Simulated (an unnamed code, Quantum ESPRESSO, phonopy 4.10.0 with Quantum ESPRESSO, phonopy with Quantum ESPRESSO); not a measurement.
# KBr (Fm-3m): converging finite-displacement phonons

Which setting is enough for the force constants of KBr (Fm-3m)?

Calculated with Quantum ESPRESSO 7.5; DFT PBE, scalar-relativistic, plane waves, SSSP efficiency pseudopotentials (first level).

### 1. Starting point

The structure is cubic, space group Fm-3m (No. 225). Conventional cell: a = 6.600 Å, b = 6.600 Å, c = 6.600 Å, α = 90.00°, β = 90.00°, γ = 90.00°. Nearest to K lie 6 Br at 3.30 Å. Nearest to Br lie 6 K at 3.30 Å. Farther neighbours and most contacts between anions are not listed.

### 2. A first look

A cheap run with smearing and empty bands tells whether the crystal has a gap, which sets the smearing width and the k meshes later on.

This step: DFT PBE, scalar-relativistic, plane waves, PAW; PAW set soft_1 (unnamed code).

Contents of input.yaml:

```yaml
crystal:
  lattice:
    - [-3.3, 0.0, 3.3]
    - [0.0, 3.3, 3.3]
    - [-3.3, 3.3, 0.0]
  atoms:
    - { symbol: K, position: [0.0, 0.0, 0.0] }
    - { symbol: Br, position: [0.5, 0.5, 0.5] }
kpoints:
  mp_grid: { grid: [6, 6, 6] }
hamiltonian:
  xc: pbe
  pseudopotentials: { kind: paw, paw: { folder: soft_1 } }
scf:
  occupations: { method: gaussian, width: 0.1 }
output:
  forces: true
  stress: true
  eigenvalues: true
```

The run is started by

```bash
$ dft run input.yaml --threads 2 --pin off --max-ram 5120MiB --backend cpu --events-out ev --progress --plain --runs-dir out
```

Numbers of over 12 decimals in the logs are rounded to 6 here.

What it wrote:

```text
Engine: dft, aarch64-unknown-linux-gnu
Pseudopotentials: kind: paw
Pseudopotential: K, paw, valence charge 9, recommended cutoff 420 eV (normal), soft_1/K.paw
Pseudopotential: Br, paw, valence charge 7, recommended cutoff 420 eV (normal), soft_1/Br.paw
Functional definition: PBE
  parameter kappa = 0.804
  parameter beta = 0.066725
  exchange = pbe_x(kappa = kappa, mu = beta*pi^2/3)
  correlation = pbe_c(beta = beta)
Crystal: 2 atoms, lattice volume = 71.874 Å³
Basis set: ecut = 420 eV, 1411 PW (Γ), exchange–correlation on 64×64×64 points (8 copies of the dense FFT grid, shifted against one another)
Bands: 12, of which v1, the nominal top of the filled ones, is band 8 counted from 1 (7 counted from 0)
Symmetry: 48 space group operations
Space group: Fm-3m (ITA 225), of the structure as read, at distance tolerance 4.2e-5 Å
k-points: 16 of 216
Non-local potential: K, projectors of the file, l = 0: 3, l = 1: 2, l = 2: 2
[...]
E_aug_tail   = -0.000006  (compensation charges beyond the density's cutoff)
  E_ewald      = -799.985846
  E_smearing   = -0.000000  (= −TS)
  E_closure    = 0.000000  (closes the sum)
  Σ components = -4324.511061   (vs F -4324.511061, Δ=0.00e0)
--- Forces (eV/Å), atoms counted from 1 ---
  atom   1  K      0.00000000     0.00000000    -0.00000000
  atom   2  Br    -0.00000000    -0.00000000    -0.00000000
  max |Σ_I F_I| component: 2.86e-30 eV/Å
--- Stress (GPa, compression-positive) ---
        0.719426       0.000000       0.000000
        0.000000       0.719426       0.000000
       -0.000000       0.000000       0.719426
  P = ⅓ Tr σ = 0.7194 GPa (7.194 kbar)
--- Band table (eV; the first three rows and the last of 16) ---
  k-point 0: bands = [... 4 lower, -10.1762, 1.0770, 1.0770, 1.0770, 5.5124, 8.6816, 8.6816, 8.6816]
  k-point 1: bands = [... 4 lower, -10.1077, 0.7117, 0.9884, 0.9884, 6.1683, 8.5417, 9.0044, 9.0044]
  k-point 2: bands = [... 4 lower, -9.9846, 0.1392, 0.8221, 0.8221, 7.2758, 8.7953, 9.8658, 9.8658]
  k-point 15: bands = [... 4 lower, -10.1113, 0.3703, 0.6009, 0.6292, 7.6733, 9.0014, 9.3696, 10.3060]
[key lines of the parts left out:]
SCF converged after 8 iterations
Free energy (F): -4324.511061 eV
Fermi energy:    3.295947 eV
```

Elapsed: 0.63 s, on 2 threads of Arm Neoverse V2, shared host; peak memory 0.28 GiB; 1.1 s of CPU time.

Numbers from this step:

* pressure: 0.7194 GPa
* gap on the k-mesh: 4.435 eV
* volume per atom: 35.94 Å³

A gap of 4.4 eV opens on this mesh, so the crystal is taken as an insulator; the start stands at 0.72 GPa.

### 3. The level's own cell, Quantum ESPRESSO PBE

A level has its own equilibrium cell, which is sought here. Plane waves with SSSP efficiency potentials: the basis doesn't move with the atoms and converges with the cutoff.

This step: DFT PBE, scalar-relativistic, plane waves, SSSP efficiency pseudopotentials (Quantum ESPRESSO 7.5).

Contents of relax.py:

```python
import os
import numpy as np
from ase.io import read, write
from ase.calculators.espresso import Espresso, EspressoProfile
from ase.constraints import FixSymmetry
from ase.optimize import BFGS
from ase.filters import FrechetCellFilter

def calculator(label):
    return Espresso(profile=EspressoProfile(command='mpirun -n 2 pw.x -nk 2', pseudo_dir=os.path.abspath('pseudo')), directory=label,
                    pseudopotentials={'K': 'K.upf', 'Br': 'Br.upf'}, kpts=(6, 6, 6),
                    input_data=dict(ecutwfc=61.0, ecutrho=488.0, occupations='smearing', smearing='gaussian', degauss=0.002, conv_thr=1e-10,
                                    mixing_beta=0.7, electron_maxstep=200, tprnfor=True, tstress=True))

atoms = read('POSCAR')
atoms.set_constraint(FixSymmetry(atoms, symprec=1e-3))
atoms.calc = calculator('relax')
opt = BFGS(FrechetCellFilter(atoms), trajectory='relax.traj')
if not opt.run(fmax=0.002, steps=80):
    raise RuntimeError('relaxation not converged')
print('cell', atoms.cell.cellpar().round(4), 'volume per atom', round(atoms.get_volume() / len(atoms), 4))
```

Contents of POSCAR:

```
K  Br
 1.0000000000000000
    -3.2999999999999998    0.0000000000000000    3.2999999999999998
     0.0000000000000000    3.2999999999999998    3.2999999999999998
    -3.2999999999999998    3.2999999999999998    0.0000000000000000
 K   Br 
   1   1
Direct
 -0.0000000000000000  0.0000000000000000 -0.0000000000000000
  0.5000000000000000  0.5000000000000000  0.5000000000000000
```

The run is started by

```bash
$ python relax.py
```

What it wrote:

```text
[clock times left out]
Step          Energy          fmax
BFGS:    0    -2178.511864        0.155410
BFGS:    1    -2178.512886        0.143448
BFGS:    2    -2178.519160        0.008269
BFGS:    3    -2178.519197        0.000449
cell [ 4.7386  4.7386  4.7386 60.     60.     60.    ] volume per atom 37.6177
```

Step by step:

| step | energy less that of the first step (eV) | volume (Å³) |
| --- | --- | --- |
| 1 | 0.0000 | 71.87 |
| 2 | -0.0010 | 72.11 |
| 3 | -0.0073 | 75.05 |
| 4 | -0.0073 | 75.24 |

| conventional cell, symmetrised | before | after | change |
| --- | --- | --- | --- |
| a (Å) | 6.600 | 6.701 | +1.5 % |
| b (Å) | 6.600 | 6.701 | +1.5 % |
| c (Å) | 6.600 | 6.701 | +1.5 % |
| volume (Å³/atom) | 35.94 | 37.62 | +4.7 % |

The relaxed structure:

```
CELL_PARAMETERS angstrom
-3.35066 0.00000 3.35066
0.00000 3.35066 3.35066
-3.35066 3.35066 0.00000
ATOMIC_POSITIONS crystal
K 0.00000 0.00000 0.00000
Br 0.50000 0.50000 0.50000
```

Numbers from this step:

- volume per atom: 37.62 Å³

The cutoff is raised for this step, since the stress converges more slowly than the forces and a low one would shrink the cell.

### 4. Displaced cells, shift 0.02 Å

At the zone centre all cells move alike, so single atoms of the unit cell are moved, by 0.02 Å along the few directions that symmetry leaves unlike.

Contents of forces.py:

```python
import os
import numpy as np
from ase.io import read, write
from ase.calculators.espresso import Espresso, EspressoProfile
from glob import glob

def calculator(label):
    return Espresso(profile=EspressoProfile(command='mpirun -n 2 pw.x -nk 2', pseudo_dir=os.path.abspath('pseudo')), directory=label,
                    pseudopotentials={'K': 'K.upf', 'Br': 'Br.upf'}, kpts=(6, 6, 6),
                    input_data=dict(ecutwfc=45.0, ecutrho=360.0, occupations='smearing', smearing='gaussian', degauss=0.002, conv_thr=1e-10,
                                    mixing_beta=0.7, electron_maxstep=200, tprnfor=True, tstress=False))

forces = []
for name in sorted(glob('POSCAR-*')):
    atoms = read(name, format='vasp')
    atoms.calc = calculator(name.replace('POSCAR', 'disp'))
    forces.append(atoms.get_forces())
    print(name, 'energy', round(atoms.get_potential_energy(), 6), 'eV  largest force', round(float(abs(forces[-1]).max()), 5), 'eV/A', flush=True)
np.save('forces.npy', np.array(forces))
```

Contents of POSCAR:

```
K  Br
 1.0000000000000000
    -3.3506629999999982    0.0000000000000000    3.3506629999999986
     0.0000000000000000    3.3506629999999991    3.3506629999999986
    -3.3506629999999986    3.3506629999999991    0.0000000000000000
 K   Br 
   1   1
Direct
  0.0000000000000000  0.0000000000000000 -0.0000000000000000
  0.5000000000000000  0.5000000000000000  0.5000000000000000
```

Contents of displace.py:

```python
import phonopy
from phonopy.interface.calculator import read_crystal_structure, write_supercells_with_displacements

cell, info = read_crystal_structure('POSCAR', interface_mode='vasp')
ph = phonopy.Phonopy(cell, supercell_matrix=[1, 1, 1], primitive_matrix='P')
ph.generate_displacements(distance=0.02)
write_supercells_with_displacements('vasp', ph.supercell, ph.supercells_with_displacements)
ph.save('phonopy_disp.yaml')
print(len(ph.supercells_with_displacements), 'displaced supercells of', len(ph.supercell), 'atoms')
```

The run is started by

```bash
$ python displace.py
$ python forces.py
```

What it wrote:

```text
POSCAR-001 energy -2178.50633 eV  largest force 0.01387 eV/A
POSCAR-002 energy -2178.50633 eV  largest force 0.01386 eV/A
```

The largest force component is 0.014 eV/Å. The forces are taken at 45 Ry, well under the cutoff of the relaxation, so they carry a larger basis error.

### 5. From forces to phonons, shift 0.02 Å

Forces over shifts give the constants, symmetry fills in the rest, and the drift of the forces is removed so that the acoustic modes vanish at Γ.

Contents of phonons.py:

```python
import numpy as np
import phonopy

ph = phonopy.load('phonopy_disp.yaml', produce_fc=False, is_nac=False)
f = np.load('forces.npy')
ph.forces = f - f.mean(axis=1, keepdims=True)
ph.produce_force_constants()
ph.symmetrize_force_constants()
ph.run_qpoints([[0, 0, 0]])
print('THz', np.round(ph.qpoints.frequencies[0], 3))
ph.set_irreps([0, 0, 0], degeneracy_tolerance=0.05)
ph.show_irreps()
```

The run is started by

```bash
$ python phonons.py
```

What it wrote:

```text
THz [-0.     0.     0.     3.021  3.021  3.021]

-------------------------------
  Irreducible representations
-------------------------------
q-point: [0. 0. 0.]
Point group: m-3m
Point group at q-point: m-3m

Original rotation matrices:

     1         2         3         4         5         6
 --------  --------  --------  --------  --------  --------
  1  0  0  -1  0  0   1  1  1  -1 -1 -1   0  1  0   0 -1  0
  0  1  0   0 -1  0   0  0 -1   0  0  1   1  0  0  -1  0  0
  0  0  1   0  0 -1  -1  0  0   1  0  0  -1 -1 -1   1  1  1

     7         8         9        10        11        12
 --------  --------  --------  --------  --------  --------
  0  0 -1   0  0  1   0  0  1   0  0 -1  -1  0  0   1  0  0
  1  1  1  -1 -1 -1  -1 -1 -1   1  1  1   0 -1  0   0  1  0
  0 -1  0   0  1  0   1  0  0  -1  0  0   1  1  1  -1 -1 -1

    13        14        15        16        17        18
 --------  --------  --------  --------  --------  --------
 -1 -1 -1   1  1  1   0 -1  0   0  1  0   0  0  1   0  0 -1
  0  0  1   0  0 -1  -1  0  0   1  0  0   0  1  0   0 -1  0
  0  1  0   0 -1  0   0  0 -1   0  0  1  -1 -1 -1   1  1  1

    19        20        21        22        23        24
 --------  --------  --------  --------  --------  --------
 -1  0  0   1  0  0  -1 -1 -1   1  1  1   0 -1  0   0  1  0
  0  0 -1   0  0  1   1  0  0  -1  0  0   1  1  1  -1 -1 -1
  0 -1  0   0  1  0   0  0  1   0  0 -1  -1  0  0   1  0  0

    25        26        27        28        29        30
 --------  --------  --------  --------  --------  --------
  1  0  0  -1  0  0   1  1  1  -1 -1 -1   0  1  0   0 -1  0
 -1 -1 -1   1  1  1   0 -1  0   0  1  0   0  0  1   0  0 -1
  0  1  0   0 -1  0   0  0 -1   0  0  1   1  0  0  -1  0  0

    31        32        33        34        35        36
 --------  --------  --------  --------  --------  --------
  0  0 -1   0  0  1  -1 -1 -1   1  1  1   0 -1  0   0  1  0
[...]
37        38        39        40        41        42
 --------  --------  --------  --------  --------  --------
[...]
43        44        45        46        47        48
 --------  --------  --------  --------  --------  --------
[...]
Transformation matrix:

-0.500  0.000 -0.500
 0.000  0.500  0.500
 0.500  0.500  0.000

Rotation matrices after transformation matrix:

     E         i        C4        S4       C4^2       sgh
 --------  --------  --------  --------  --------  --------
[...]
C4        S4       C4^2       sgh       C2        sgd
 --------  --------  --------  --------  --------  --------
[...]
C4^2       sgh       C2        sgd       C3        S6
 --------  --------  --------  --------  --------  --------
[...]
C2        sgd       C3        S6        C4        S4
 --------  --------  --------  --------  --------  --------
[...]
C3        S6        C2        sgd       C3        S6
 --------  --------  --------  --------  --------  --------
[...]
C4        S4        C3        S6        C4        S4
 --------  --------  --------  --------  --------  --------
[...]
0  1  0   0 -1  0   0  0  1   0  0 -1   0  0  1   0  0 -1
  1  0  0  -1  0  0   1  0  0  -1  0  0   0 -1  0   0  1  0

    C3        S6        C2        sgd       C3        S6
 --------  --------  --------  --------  --------  --------
  0 -1  0   0  1  0  -1  0  0   1  0  0   0 -1  0   0  1  0
  0  0  1   0  0 -1   0  0  1   0  0 -1   0  0 -1   0  0  1
 -1  0  0   1  0  0   0  1  0   0 -1  0   1  0  0  -1  0  0

    C2        sgd       C3        S6        C4        S4
 --------  --------  --------  --------  --------  --------
 -1  0  0   1  0  0   0  1  0   0 -1  0   1  0  0  -1  0  0
  0  0 -1   0  0  1   0  0 -1   0  0  1   0  0 -1   0  0  1
  0 -1  0   0  1  0  -1  0  0   1  0  0   0  1  0   0 -1  0

Character table:

  1 (  -0.000): T1u
    ( 3,   0.0) ( 3, 180.0) ( 1,   0.0) ( 1, 180.0) ( 1, 180.0) ( 1,   0.0)
    ( 1,   0.0) ( 1, 180.0) ( 1, 180.0) ( 1,   0.0) ( 1, 180.0) ( 1,   0.0)
    ( 1, 180.0) ( 1,   0.0) ( 1, 180.0) ( 1,   0.0) ( 0,   0.0) ( 0,   0.0)
    ( 1, 180.0) ( 1,   0.0) ( 0,   0.0) ( 0,   0.0) ( 1,   0.0) ( 1, 180.0)
    ( 0,   0.0) ( 0,   0.0) ( 1, 180.0) ( 1,   0.0) ( 0,   0.0) ( 0,   0.0)
    ( 1,   0.0) ( 1, 180.0) ( 0,   0.0) ( 0,   0.0) ( 1,   0.0) ( 1, 180.0)
    ( 0,   0.0) ( 0,   0.0) ( 1, 180.0) ( 1,   0.0) ( 0,   0.0) ( 0,   0.0)
    ( 1, 180.0) ( 1,   0.0) ( 0,   0.0) ( 0,   0.0) ( 1,   0.0) ( 1, 180.0)

  4 (   3.021): T1u
    ( 3,   0.0) ( 3, 180.0) ( 1,   0.0) ( 1, 180.0) ( 1, 180.0) ( 1,   0.0)
    ( 1,   0.0) ( 1, 180.0) ( 1, 180.0) ( 1,   0.0) ( 1, 180.0) ( 1,   0.0)
    ( 1, 180.0) ( 1,   0.0) ( 1, 180.0) ( 1,   0.0) ( 0,   0.0) ( 0,   0.0)
    ( 1, 180.0) ( 1,   0.0) ( 0,   0.0) ( 0,   0.0) ( 1,   0.0) ( 1, 180.0)
    ( 0,   0.0) ( 0,   0.0) ( 1, 180.0) ( 1,   0.0) ( 0,   0.0) ( 0,   0.0)
    ( 1,   0.0) ( 1, 180.0) ( 0,   0.0) ( 0,   0.0) ( 1,   0.0) ( 1, 180.0)
    ( 0,   0.0) ( 0,   0.0) ( 1, 180.0) ( 1,   0.0) ( 0,   0.0) ( 0,   0.0)
    ( 1, 180.0) ( 1,   0.0) ( 0,   0.0) ( 0,   0.0) ( 1,   0.0) ( 1, 180.0)
```

Worked out from the results:

```
highest optical zone-centre mode (no LO-TO term) : 100.8 cm⁻¹
lowest optical zone-centre mode                  : 100.8 cm⁻¹
```

No LO-TO term; unit eigenvectors of the mass-weighted matrix. The modes at Γ (shares of kinetic energy by element, %):

| mode | frequency (cm⁻¹) | symmetry | K % | Br % |
| --- | --- | --- | --- | --- |
| 1 | 0.0 | T1u | 33 | 67 |
| 2 | 0.0 | T1u | 33 | 67 |
| 3 | 0.0 | T1u | 33 | 67 |
| 4 | 100.8 | T1u | 67 | 33 |
| 5 | 100.8 | T1u | 67 | 33 |
| 6 | 100.8 | T1u | 67 | 33 |

Displacements in mode 6 (100.8 cm⁻¹), the largest set to 1:
```
K1   0.00  0.00  1.00
Br2  0.00  0.00 -0.49
```

The lowest optical mode at Γ lies at 101 cm⁻¹.

### 6. Forces on displaced atoms, shift 0.001 Å

A small shift can drown in the noise of the forces and a large one picks up anharmonic terms, so the shift is scanned.

forces.py is that of step 4.

POSCAR is that of step 4.

displace.py: that of step 4 with these lines changed.

```diff
@@ -5,3 +5,3 @@
 ph = phonopy.Phonopy(cell, supercell_matrix=[1, 1, 1], primitive_matrix='P')
-ph.generate_displacements(distance=0.02)
+ph.generate_displacements(distance=0.001)
 write_supercells_with_displacements('vasp', ph.supercell, ph.supercells_with_displacements)
```

The run is started by

```bash
$ python displace.py
$ python forces.py
```

What it wrote:

```text
POSCAR-001 energy -2178.506525 eV  largest force 0.0007 eV/A
POSCAR-002 energy -2178.506525 eV  largest force 0.00069 eV/A
```

The largest force component is 7.0e-4 eV/Å; forces this small want a tight SCF.

### 7. Force constants by phonopy, shift 0.001 Å

phonons.py is that of step 5.

The run is started by

```bash
$ python phonons.py
```

What it wrote:

```text
THz [-0.     0.     0.     3.019  3.019  3.019]

-------------------------------
  Irreducible representations
-------------------------------
q-point: [0. 0. 0.]
Point group: m-3m
Point group at q-point: m-3m

Original rotation matrices:

     1         2         3         4         5         6
 --------  --------  --------  --------  --------  --------
  1  0  0  -1  0  0   1  1  1  -1 -1 -1   0  1  0   0 -1  0
  0  1  0   0 -1  0   0  0 -1   0  0  1   1  0  0  -1  0  0
  0  0  1   0  0 -1  -1  0  0   1  0  0  -1 -1 -1   1  1  1

     7         8         9        10        11        12
 --------  --------  --------  --------  --------  --------
[...]
13        14        15        16        17        18
 --------  --------  --------  --------  --------  --------
[...]
37        38        39        40        41        42
[...]
43        44        45        46        47        48
[...]
Transformation matrix:

-0.500  0.000 -0.500
 0.000  0.500  0.500
 0.500  0.500  0.000

[...]
C4        S4       C4^2       sgh       C2        sgd
[...]
C4^2       sgh       C2        sgd       C3        S6
[...]
C2        sgd       C3        S6        C4        S4
[...]
C3        S6        C2        sgd       C3        S6
[...]
C4        S4        C3        S6        C4        S4
[...]
C3        S6        C2        sgd       C3        S6
 --------  --------  --------  --------  --------  --------
[...]
C2        sgd       C3        S6        C4        S4
 --------  --------  --------  --------  --------  --------
[...]
0  0 -1   0  0  1   0  0 -1   0  0  1   0  0 -1   0  0  1
  0 -1  0   0  1  0  -1  0  0   1  0  0   0  1  0   0 -1  0

Character table:

  1 (  -0.000): T1u
    ( 3,   0.0) ( 3, 180.0) ( 1,   0.0) ( 1, 180.0) ( 1, 180.0) ( 1,   0.0)
    ( 1,   0.0) ( 1, 180.0) ( 1, 180.0) ( 1,   0.0) ( 1, 180.0) ( 1,   0.0)
    ( 1, 180.0) ( 1,   0.0) ( 1, 180.0) ( 1,   0.0) ( 0,   0.0) ( 0,   0.0)
[...]
4 (   3.019): T1u
[...]
( 0,   0.0) ( 0,   0.0) ( 1, 180.0) ( 1,   0.0) ( 0,   0.0) ( 0,   0.0)
    ( 1, 180.0) ( 1,   0.0) ( 0,   0.0) ( 0,   0.0) ( 1,   0.0) ( 1, 180.0)
```

The highest optical mode goes from 100.8 cm⁻¹ in the first run to 100.7 cm⁻¹ in the same cell.

### 8. The two compared: Quantum ESPRESSO PBE SSSP efficiency 45 (own cell), shift 0.02 A and Quantum ESPRESSO PBE SSSP efficiency 45, shift 0.001 A

Modes are matched by rank at each shared wavevector, so modes of unlike symmetry can be paired where their order differs.

Numbers from this step:

| Item | Value |
| --- | --- |
| root-mean-square difference | 0.06 cm⁻¹ |
| largest difference | 0.06 cm⁻¹ |

Mode numbers are those of the first run; the acoustic modes at Γ are left out. Frequencies side by side, by row:

| q (reciprocal lattice) | mode | Quantum ESPRESSO PBE SSSP efficiency 45 (own cell), shift 0.02 A (cm⁻¹) | Quantum ESPRESSO PBE SSSP efficiency 45, shift 0.001 A (cm⁻¹) |
| --- | --- | --- | --- |
| 0 0 0 | 4 | 100.8 | 100.7 |
| 0 0 0 | 5 | 100.8 | 100.7 |
| 0 0 0 | 6 | 100.8 | 100.7 |

The largest difference on the solved modes is 0.06 cm⁻¹, 0.060 % of the first level's highest frequency.

### 9. Displaced cells, shift 0.005 Å

forces.py is that of step 6.

POSCAR is that of step 6.

displace.py: that of step 6 with these lines changed.

```diff
@@ -5,3 +5,3 @@
 ph = phonopy.Phonopy(cell, supercell_matrix=[1, 1, 1], primitive_matrix='P')
-ph.generate_displacements(distance=0.001)
+ph.generate_displacements(distance=0.005)
 write_supercells_with_displacements('vasp', ph.supercell, ph.supercells_with_displacements)
```

The run is started by

```bash
$ python displace.py
$ python forces.py
```

What it wrote:

```text
POSCAR-001 energy -2178.506513 eV  largest force 0.00347 eV/A
POSCAR-002 energy -2178.506513 eV  largest force 0.00346 eV/A
```

The largest force component is 0.0035 eV/Å; forces this small want a tight SCF.

[end of part 1 of 2]

[Host names and launcher messages were left out of these logs when they were recorded.]

[Logs are printed without paths, hosts, clocks, repeated set-up lines and the standing remarks that a program may print on its own settings, such as how far it seeks lower states.]

[Hosts, paths, dates, database ids (printed as entryN), source tags and the programs' standing remarks are cut or masked in the printed files.]
